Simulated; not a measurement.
# Formation energy and levels of the vacancy V_Cl in ThCl4 (I4_1/amd)

Charge states of V_Cl in ThCl4 (I4_1/amd), set against the band edges. Model: a cell of 40 host atoms with 1 Cl taken out.

Main program and level: unnamed code; place-levels on PBEsol runs: charge-transition levels and formation energies with image-charge correction and potential alignment at the atomic sites.

**1. Set-up**

The cell holds 39 atoms: 8 Th and 31 Cl. Its edges and angles: a = 11.295 Å, b = 11.295 Å, c = 11.947 Å, α = 58.1°, β = 58.1°, γ = 63.9°. It derives from ThCl4 (space group I4_1/amd). Nearest the centre at fractional (0.621, 0.306, 0.694): Th7 at 2.71 Å, Th4 at 2.89 Å, Cl35 at 3.13 Å, Cl23 at 3.16 Å, Cl18 at 3.46 Å, Cl29 at 3.46 Å, Cl38 at 3.61 Å, Cl15 at 3.61 Å.

Screening for the image-charge correction: ε∞ = (4.06, 4.06, 3.65), ε0 = (11.69, 11.69, 6.61), from a response run on this crystal (DFPT, PBEsol) at that run's own cell.

The cell's shortest repeat is 11.3 Å.

**2. What was run first**

A transition level is the Fermi level at which two charge states cost the same, so each charge needs its own total energy, at its own relaxed structure.

Random displacements of about 0.08 Å break the site symmetry at the start, so that the relaxation can reach a distorted minimum if there is one. Forces are taken at the zone centre alone. The cell holds 1 electron more than the neutral one, with a uniform background that keeps it neutral on the whole.

The sampling was tested on the host first: at the k-points planned (1x1x1 Gamma-centred) its energy lies 0.000 eV an atom from the dense-mesh value, under the bound of 0.02 eV set for this test; that bounds the host's error, not the defect's.

One state's input; the others differ in charge, spin, start and seed, and in occupations where the table says so.

The input, qm1.relax/input.yaml:

```yaml
crystal:
  lattice:
    - [0.0, 8.44763865, 7.49706721]
    - [8.44763865, 0.0, 7.49706721]
    - [8.44763865, 8.44763865, 0.0]
  atoms:
    - { symbol: Th, position: [0.125, 0.625, 0.875] }
    - { symbol: Th, position: [0.375, 0.875, 0.125] }
    - { symbol: Th, position: [0.625, 0.125, 0.375] }
    - { symbol: Th, position: [0.875, 0.375, 0.625] }
    - { symbol: Th, position: [0.0, 0.0, 0.0] }
    - { symbol: Th, position: [0.25, 0.25, 0.25] }
    - { symbol: Th, position: [0.5, 0.5, 0.5] }
    - { symbol: Th, position: [0.75, 0.75, 0.75] }
    - { symbol: Cl, position: [0.12067919, 0.80618994, 0.19381006] }
    - { symbol: Cl, position: [0.37067919, 0.05618994, 0.44381006] }
    - { symbol: Cl, position: [0.87067919, 0.55618994, 0.94381006] }
    - { symbol: Cl, position: [0.24567919, 0.43118994, 0.75432081] }
    - { symbol: Cl, position: [0.49567919, 0.68118994, 0.00432081] }
    - { symbol: Cl, position: [0.74567919, 0.93118994, 0.25432081] }
    - { symbol: Cl, position: [0.99567919, 0.18118994, 0.50432081] }
    - { symbol: Cl, position: [0.12932081, 0.44381006, 0.37067919] }
    - { symbol: Cl, position: [0.37932081, 0.69381006, 0.62067919] }
    - { symbol: Cl, position: [0.62932081, 0.94381006, 0.87067919] }
    - { symbol: Cl, position: [0.87932081, 0.19381006, 0.12067919] }
    - { symbol: Cl, position: [0.00432081, 0.81881006, 0.68118994] }
    - { symbol: Cl, position: [0.25432081, 0.06881006, 0.93118994] }
    - { symbol: Cl, position: [0.50432081, 0.31881006, 0.18118994] }
    - { symbol: Cl, position: [0.75432081, 0.56881006, 0.43118994] }
    - { symbol: Cl, position: [0.06881006, 0.25432081, 0.74567919] }
    - { symbol: Cl, position: [0.31881006, 0.50432081, 0.99567919] }
    - { symbol: Cl, position: [0.56881006, 0.75432081, 0.24567919] }
    - { symbol: Cl, position: [0.81881006, 0.00432081, 0.49567919] }
    - { symbol: Cl, position: [0.19381006, 0.87932081, 0.80618994] }
    - { symbol: Cl, position: [0.44381006, 0.12932081, 0.05618994] }
    - { symbol: Cl, position: [0.69381006, 0.37932081, 0.30618994] }
    - { symbol: Cl, position: [0.94381006, 0.62932081, 0.55618994] }
    - { symbol: Cl, position: [0.05618994, 0.37067919, 0.12932081] }
    - { symbol: Cl, position: [0.30618994, 0.62067919, 0.37932081] }
    - { symbol: Cl, position: [0.55618994, 0.87067919, 0.62932081] }
    - { symbol: Cl, position: [0.80618994, 0.12067919, 0.87932081] }
    - { symbol: Cl, position: [0.18118994, 0.99567919, 0.31881006] }
    - { symbol: Cl, position: [0.43118994, 0.24567919, 0.56881006] }
    - { symbol: Cl, position: [0.68118994, 0.49567919, 0.81881006] }
    - { symbol: Cl, position: [0.93118994, 0.74567919, 0.06881006] }
  host:
    repeats: [1, 1, 1]
    atoms:
      - { symbol: Th, position: [0.125, 0.625, 0.875] }
      - { symbol: Th, position: [0.375, 0.875, 0.125] }
      # ... 38 more atoms of the perfect host
total_charge: -1
basis:
  ecutwfc: 420
  xc_grid: 2
hamiltonian:
  xc: pbesol
kpoints:
  mp_grid: { grid: [1, 1, 1] }
scf:
  occupations: { method: fixed }
  max_iter: 60
output:
  forces: true
  charged_corrections:
    epsilon: [4.06, 4.06, 3.65]
    static_epsilon: [11.69, 11.69, 6.61]
    defect_position: [0.620679, 0.30619, 0.69381]
relax:
  f_tol: 0.03
  max_steps: 80
  random_displacement: { amplitude: 0.08, seed: 7000 }
checkpoint:
  write: "../qm1.relax.run"
  compress: false
  write_wavefunctions: true
  write_every: 100000
```

Launch:

```bash
dft run input.yaml --threads 4 --pin off --max-ram 7536MiB --backend cpu --events-out ev --progress --plain --runs-dir out
```

The relaxed structure is kept and the sampling changed to a 2×2×2 shifted mesh.

The run of this state that the levels use, under PBEsol:

The input, qm1.point/input.yaml:

```yaml
crystal:
  checkpoint: "../qm1.relax.run"
  host: checkpoint
total_charge: -1
basis:
  ecutwfc: 420
  xc_grid: 2
hamiltonian:
  xc: pbesol
kpoints:
  mp_grid: { grid: [2, 2, 2], shift: [0.5, 0.5, 0.5] }
scf:
  occupations: { method: fermi_dirac, width: 0.01 }
  max_iter: 60
output:
  forces: true
  eigenvalues: true
  charged_corrections:
    epsilon: [4.06, 4.06, 3.65]
    static_epsilon: [11.69, 11.69, 6.61]
    defect_position: [0.620679, 0.30619, 0.69381]
  eigenstates: { localisation: true }
  populations: true
  band_densities: [{ bands: [v1, v1] }, { bands: [c1, c1] }]
  write_density: true
  write_potential: true
  volumetric_format: npy
  elf: true
checkpoint:
  read: "../qm1.relax.run"
  write: "../qm1.point.run"
  compress: false
  write_wavefunctions: false
  write_every: 100000
```

Relaxations under PBEsol at the zone centre alone; times on 4 threads of Arm Neoverse V1, shared host:

```csv
charge,moment (μB),occupations,outcome,steps,largest displacement against the far atoms (Å),time
−1,0,fixed,converged,7,0.32,49 s
0,1,fixed,converged,6,0.25,74 s
+1,0,fixed,converged,9,0.98,39 s
−1,2,fixed,converged,6,0.26,1.8 min
```

Single points under PBEsol at a 2×2×2 shifted mesh; times on 4 threads of Arm Neoverse V1, shared host:

```csv
charge,moment (μB),occupations,outcome,time
−1,0,fermi-dirac,converged,83 s
0,1,fermi-dirac,converged,1.8 min
+1,0,fermi-dirac,converged,50 s
−1,2,fermi-dirac,converged,3.6 min
```

Distances (Å) from the ideal centre to the nearest atoms after relaxation with PBEsol:

```csv
charge,moment (μB),1.,2.,3.,4.,5.,6.
−1,0,Th 2.64,Th 2.93,Cl 3.02,Cl 3.11,Cl 3.33,Cl 3.34
−1,2,Th 2.71,Cl 2.99,Cl 3.00,Th 3.01,Cl 3.36,Cl 3.36
0,1,Th 2.74,Cl 2.93,Cl 3.03,Th 3.08,Cl 3.36,Cl 3.37
+1,0,Cl 2.23,Th 2.94,Cl 3.01,Th 3.30,Cl 3.32,Cl 3.38
```

**3. place-levels, PBEsol**

A charged cell interacts with its images and the background, and its potential has another zero than the host's. place-levels removes the first by a point-charge model, screened by the static dielectric constant since the ions have relaxed around the charge, and the second by comparing potentials at atoms far from the defect.

The host is a run of the defect-free crystal in the same cutoffs, grids and k-points, so that basis and sampling errors cancel in part in the differences. Its band edges come from a run of the primitive cell that searches the zone for them. Chemical potentials are energies per atom of Cl (Cl2 molecule), run with the same functional and cutoff.

The input, levels.point.yaml:

```yaml
host:
  run: host.point.run
  levels_from: { run: edges.point.run }
states: [qm1.point.run, q0_M1.point.run, qp1.point.run, qm1_M2.point.run]
geometry_from:
  qm1.point.run: qm1.relax.run
  q0_M1.point.run: q0_M1.relax.run
  qp1.point.run: qp1.relax.run
  qm1_M2.point.run: qm1_M2.relax.run
  host.point.run: host.relax.run
chemical_potentials:
  Cl:
    energy: -1060.711994
    dataset: "<sha256 of the dataset>"
epsilon: [4.06, 4.06, 3.65]
static_epsilon: [11.69, 11.69, 6.61]
vertical:
  - { from: qm1.point.run, to: qm1.point_neutral.run }
  - { from: qp1.point.run, to: qp1.point_neutral.run }
  - { from: qm1_M2.point.run, to: qm1_M2.point_neutral.run }
```

Launch:

```bash
dft place-levels levels.point.yaml -- --threads 4 --pin off --max-ram 7536MiB
```

Numbers of over 12 decimals in the logs are rounded to 6 here.

The log of the run:

```text
[... repeated set-up lines and file paths are left out, and long positions are rounded to six places ...]
(+1/0) 3.609 eV above the valence edge, 0.111 eV under the conduction edge
(0/-1) 3.721 eV above the valence edge (+3.972 eV without the band-filling correction), 0.000 eV under the conduction edge
formation energy of charge +1: +0.306 eV with the Fermi level at the valence edge
formation energy of charge 0: +3.915 eV with the Fermi level at the valence edge
formation energy of charge -1: +7.636 eV with the Fermi level at the valence edge
vertical -1 to 0: no energy, since no alignment is typed
  the change from vertical[0].from (qm1.point.run) to vertical[0].to (qm1.point_neutral.run): by its spins about the atoms it stands at 0.658 0.458 0.542, with an rms radius of about 3.0 Å (2.2 1.4 1.4 Å across the planes of the cell's vectors); [...]
vertical +1 to 0: no energy, since no alignment is typed
  the change from vertical[1].from (qp1.point.run) to vertical[1].to (qp1.point_neutral.run): by its potential at epsilon [4.06, 4.06, 3.65] it stands at 0.754 0.476 0.508, with an rms radius of about 5.6 Å (4.0 2.8 2.7 Å across the planes of the cell's [...]
vertical -1 to 0: no energy, since no alignment is typed
  the change from vertical[2].from (qm1_M2.point.run) to vertical[2].to (qm1_M2.point_neutral.run): by its potential at epsilon [4.06, 4.06, 3.65] it is spread over the cell along a vector, with an rms radius of about 6.8 Å (4.5 3.6 3.5 Å across the planes of [...]
  edges by pbesol of host.levels_from (edges.point.run), its mesh sampled to repeats of 35.26 Å (the valence edge +0.105 eV and the conduction edge -0.011 eV from those of the host's own run), gap 3.721 eV; the host is sampled to repeats of 22.59 Å
  the defect's cells are sampled to repeats of 22.59 Å, like sampling
  charge +1: -137424.5996 eV with its correction of -0.018 eV, at epsilon [11.69, 11.69, 6.61], aligned at sites: -0.2286 eV, mean over 12 atomic sites at or beyond 5.65 Å from the defect at [0.6207, 0.3062, 0.6938], with -0.018671 for the charge's moments [...]
  charge 0: +0.000 eV for its dipole among its images, +0.165 omitted
  charge -1: -137408.6503 eV with its correction of +0.282 eV, at epsilon [11.69, 11.69, 6.61], aligned at sites: -0.0715 eV, mean over 12 atomic sites at or beyond 5.65 Å from the defect at [0.6207, 0.3062, 0.6938], with -0.037064 for the charge's moments [...]
  states[3] (qm1_M2.point.run): levels filled in part (TS 0.017 eV): its energy is of no whole electron's
  charge -1: states[0] (qm1.point.run) stands 0.121 eV higher, with a moment of 0.00 μB against 2.00
  states[0] (qm1.point.run): levels filled in part (TS 0.003 eV): its energy is of no whole electron's
  of states[2] (qp1.point.run): it parts from the run at its places by a charge that spreads by about 4 Å along one vector (1.6 Å or more is wide), by its potential at epsilon [4.06, 4.06, 3.65], taken for that of held ions (one typed too small widens it), [...]
  of states[1] (q0_M1.point.run): the far atoms show a dipole or second moment of the defect's charge, for which the correction takes or leaves out 0.165 eV: further moments aren't read, and the relaxed atoms' own pattern can pass for one, so compare a larger [...]
  of states[3] (qm1_M2.point.run): it parts from the run at its places by a charge that spreads by about 4.5 Å along one vector (1.6 Å or more is wide), by its potential at epsilon [4.06, 4.06, 3.65], taken for that of held ions (one typed too small widens [...]
  of states[0] (qm1.point.run): it parts from the run at its places by a charge that spreads by about 2.2 Å along one vector (1.6 Å or more is wide), by the spins about the atoms, where the cell does not tell a trapped carrier from a band state. [...]
  vertical[0].from (qm1.point.run): levels filled in part (TS 0.003 eV): its energy is of no whole electron's
  of vertical[0].from (qm1.point.run): its displacements don't fall off away from the defect: farther atoms stand 0.126 Å off the host's places. [...]
  of vertical[0].to (qm1.point_neutral.run): its displacements don't fall off away from the defect: farther atoms stand 0.126 Å off the host's places. [...]
  of vertical[1].from (qp1.point.run): its displacements don't fall off away from the defect: farther atoms stand 0.095 Å off the host's places. [...]
  vertical[1].to (qp1.point_neutral.run): levels filled in part (TS 0.013 eV): its energy is of no whole electron's
  of vertical[1].to (qp1.point_neutral.run): its displacements don't fall off away from the defect: farther atoms stand 0.095 Å off the host's places. [...]
  vertical[2].from (qm1_M2.point.run): levels filled in part (TS 0.017 eV): its energy is of no whole electron's
  of vertical[2].from (qm1_M2.point.run): its displacements don't fall off away from the defect: farther atoms stand 0.087 Å off the host's places. [...]
  of vertical[2].to (qm1_M2.point_neutral.run): its displacements don't fall off away from the defect: farther atoms stand 0.087 Å off the host's places. [...]
```

It took 0.43 s on 4 threads of Arm Neoverse V1, shared host.

Under PBEsol the gap is 3.72 eV, (+1/0) 3.61, (0/−1) 3.72 (with band filling) eV.

Levels between the charges placed, in eV above the valence top:

```csv
,gap (eV),(+1/0),(0/−1)
PBEsol,3.72,3.61,3.72
```

Corrections by state:

```csv
charge,moment (μB),image terms and alignment (eV),band filling (eV),ε used,"over the lowest of its charge, as the program ranks them, band filling apart (eV)"
+1,0.0,-0.018,-,"principal values (6.61, 11.69, 11.69)",0.000
0,1.0,0.000,-,-,0.000
−1,2.0,0.282,-0.251,"principal values (6.61, 11.69, 11.69)",0.000
−1,0.0,0.320,-,"principal values (6.61, 11.69, 11.69)",0.121
```

The charged structures listed were also run neutral, and place-levels reads from each pair, by the potential or the spins, how wide the charge is by which they differ; that can be the carrier of either run.

```csv
charge,rms radius (Å),spread where it is widest against the cell (Å),wide from (Å),reading
+1,5.6,4.04,1.62,wide
−1,6.8,4.51,1.62,wide
```

The neutral runs of these pairs need not share the spin of the lowest neutral state, and very wide values only mean spread over the cell.

From the program's caveats on the states, each cut to its opening words:

- charge +1: it parts from the run at its places by a charge that spreads by about 4 Å along one vector (1.6 Å or more is wide), by its potential at epsilon [4.06, 4.06, [...]
- charge +1: the far atoms show a dipole or second moment of the defect's charge, for which the correction takes or leaves out 0.103 eV: further moments aren't read, and [...]
- charge +1: its displacements don't fall off away from the defect: farther atoms stand 0.095 Å off the host's places
- charge 0 (1 μB): the far atoms show a dipole or second moment of the defect's charge, for which the correction takes or leaves out 0.165 eV: further moments aren't read, and [...]
- charge 0 (1 μB): its displacements don't fall off away from the defect: farther atoms stand 0.09 Å off the host's places
- charge −1 (2 μB): it parts from the run at its places by a charge that spreads by about 4.5 Å along one vector (1.6 Å or more is wide), by its potential at epsilon [4.06, 4.06, [...]
- charge −1 (2 μB): a band-filling correction moves a carrier to the host's band edge, which changes its energy by -0.251 eV
- charge −1 (2 μB): the far atoms show a dipole or second moment of the defect's charge, for which the correction takes or leaves out 0.387 eV: further moments aren't read, and [...]
- charge −1 (2 μB): its displacements don't fall off away from the defect: farther atoms stand 0.087 Å off the host's places
- charge −1: it parts from the run at its places by a charge that spreads by about 2.2 Å along one vector (1.6 Å or more is wide), by the spins about the atoms, where the [...]
- charge −1: the far atoms show a dipole or second moment of the defect's charge, for which the correction takes or leaves out 0.152 eV: further moments aren't read, and [...]
- charge −1: its displacements don't fall off away from the defect: farther atoms stand 0.126 Å off the host's places

Chemical potentials of the elements' reference phases, run alike. Formation energy by charge state (elemental references; gap 3.72 eV):

```csv
charge,at valence top (eV),at conduction bottom (eV),correction included (eV)
+1,0.31,4.03,-0.02
0,3.92,3.92,0.00
−1,7.64,3.92,0.03
```

| Fermi level (eV) | lowest formation energy (eV) |
| --- | --- |
| 0.00 | 0.31 |
| 0.34 | 0.64 |
| 0.68 | 0.98 |
| 1.01 | 1.32 |
| 1.35 | 1.66 |
| 1.69 | 2.00 |
| 2.03 | 2.34 |
| 2.37 | 2.67 |
| 2.71 | 3.01 |
| 3.04 | 3.35 |
| 3.38 | 3.69 |
| 3.72 | 3.92 |

(Continued in part 2 of 2.)

[Logs are printed without paths, hosts, clocks, repeated set-up lines and the standing remarks that a program may print on its own settings, such as how far it seeks lower states.]

[Hosts, paths, dates, database ids (printed as entryN), source tags and the programs' standing remarks are cut or masked in the printed files.]

[Where a table of states has a column of steps, it counts the stored structures, which are thinned; the runs took as many ionic steps or more.]

[A defect's name tells the site on which it was built; relaxed atoms can leave that site.]

[For some hosts the program warned that the k-mesh of the response run may be too coarse for force constants and the static dielectric constant; such warnings are not shown here.]
